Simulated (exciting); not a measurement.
Two BSE runs for the O K edge of Sr2HfO4, space group I4/mmm. Run A: exciting, all-electron LAPW+lo, LDA, exchange and screened direct term (singlet BSE), 3×3×3 shifted k points, 51 conduction bands, |G+q| up to 3 bohr⁻¹, full RPA screening with nempty = 82, Lorentzian half width 0.45 eV. Run B differs in one setting: k mesh, kernel cutoff, basis, band set, screening or width.

Energy from the Kohn–Sham onset, core level to the lowest empty state found on the meshes used; one zero for both, scaled to A's maximum:

| E (eV) | A | B |
| --- | --- | --- |
| -5.5 | 0.01 | 0.00 |
| -5.0 | 0.01 | 0.00 |
| -4.5 | 0.02 | 0.00 |
| -4.0 | 0.02 | 0.00 |
| -3.5 | 0.02 | 0.01 |
| -3.0 | 0.03 | 0.01 |
| -2.5 | 0.04 | 0.01 |
| -2.0 | 0.06 | 0.02 |
| -1.5 | 0.10 | 0.03 |
| -1.0 | 0.18 | 0.05 |
| -0.5 | 0.44 | 0.18 |
| 0.0 | 0.96 | 1.86 |
| 0.5 | 0.75 | 0.71 |
| 1.0 | 0.47 | 0.31 |
| 1.5 | 0.41 | 0.40 |
| 2.0 | 0.42 | 0.37 |
| 2.5 | 0.45 | 0.53 |
| 3.0 | 0.40 | 0.41 |
| 3.5 | 0.33 | 0.33 |
| 4.0 | 0.29 | 0.27 |
| 4.5 | 0.28 | 0.22 |
| 5.0 | 0.31 | 0.32 |
| 5.5 | 0.31 | 0.30 |
| 6.0 | 0.29 | 0.24 |
| 6.5 | 0.30 | 0.35 |
| 7.0 | 0.27 | 0.31 |
| 7.5 | 0.22 | 0.22 |
| 8.0 | 0.19 | 0.16 |
| 8.5 | 0.17 | 0.15 |
| 9.0 | 0.17 | 0.17 |
| 9.5 | 0.17 | 0.18 |
| 10.0 | 0.16 | 0.16 |
| 10.5 | 0.14 | 0.16 |
| 11.0 | 0.12 | 0.11 |
| 11.5 | 0.10 | 0.07 |
| 12.0 | 0.11 | 0.09 |
| 12.5 | 0.12 | 0.11 |
| 13.0 | 0.12 | 0.13 |
| 13.5 | 0.13 | 0.11 |
| 14.0 | 0.15 | 0.16 |
| 14.5 | 0.18 | 0.14 |
| 15.0 | 0.22 | 0.28 |
| 15.5 | 0.18 | 0.18 |
| 16.0 | 0.15 | 0.14 |
| 16.5 | 0.13 | 0.14 |
| 17.0 | 0.12 | 0.09 |
| 17.5 | 0.12 | 0.13 |
| 18.0 | 0.13 | 0.15 |
| 18.5 | 0.13 | 0.15 |
| 19.0 | 0.12 | 0.12 |
| 19.5 | 0.10 | 0.10 |
| 20.0 | 0.10 | 0.12 |
| 20.5 | 0.09 | 0.09 |
| 21.0 | 0.08 | 0.09 |
| 21.5 | 0.07 | 0.06 |
| 22.0 | 0.08 | 0.07 |
| 22.5 | 0.09 | 0.10 |

Q: Which is the likeliest?

The half width (eV) from 0.45 to 0.11. The spectrum differs from run A by 53 % r.m.s. The highest maximum lies at 0.1 eV (2.63), against 0.1 eV (1.00). Only the width of each line changes; the area stays. A table step wider than the lines misses their tops. Other settings could leave a like mark; this is the change that was made.

Wall times in the study that this comes from, which may hold more runs than are used here (exciting, LDA, LAPW, Sr2HfO4, 7 atoms), on shared hosts:

| run | k-mesh | empty bands | hardware | runs | wall time |
| --- | --- | --- | --- | --- | --- |
| SCF | 3×3×5 | – | 4 MPI ranks of Intel Xeon at 2.70GHz | 2 | 3.6 to 3.9 min each |
| core-level BSE | 3×3×3 | 51 | 4 MPI ranks of Intel Xeon at 2.70GHz | 1 | 39 min |
| core-level BSE, from stored matrix elements | 3×3×3 | 51 | 4 MPI ranks of Intel Xeon at 2.70GHz | 1 | 27 min |
| independent-particle core spectrum, from stored matrix elements | 3×3×3 | 51 | 4 threads of Intel Xeon at 2.70GHz | 1 | 4.5 s |
| core-level BSE without the direct term, from stored matrix elements | 3×3×3 | 51 | 4 threads of Intel Xeon at 2.70GHz | 1 | 27 s |
| core-level BSE without exchange, from stored matrix elements | 3×3×3 | 51 | 4 threads of Intel Xeon at 2.70GHz | 1 | 26 s |
| core-level BSE, from stored matrix elements | 3×3×3 | 51 | 4 threads of Intel Xeon at 2.70GHz | 1 | 27 s |
| SCF (altered settings) | 3×3×5 | – | 4 MPI ranks of Intel Xeon at 2.70GHz | 1 | 93 s |

Each time is that of one step. Some steps read the files of earlier runs, which need not all be listed here.

[Hosts, paths, dates, database ids (printed as entryN), source tags and the programs' standing remarks are cut or masked in the printed files.]
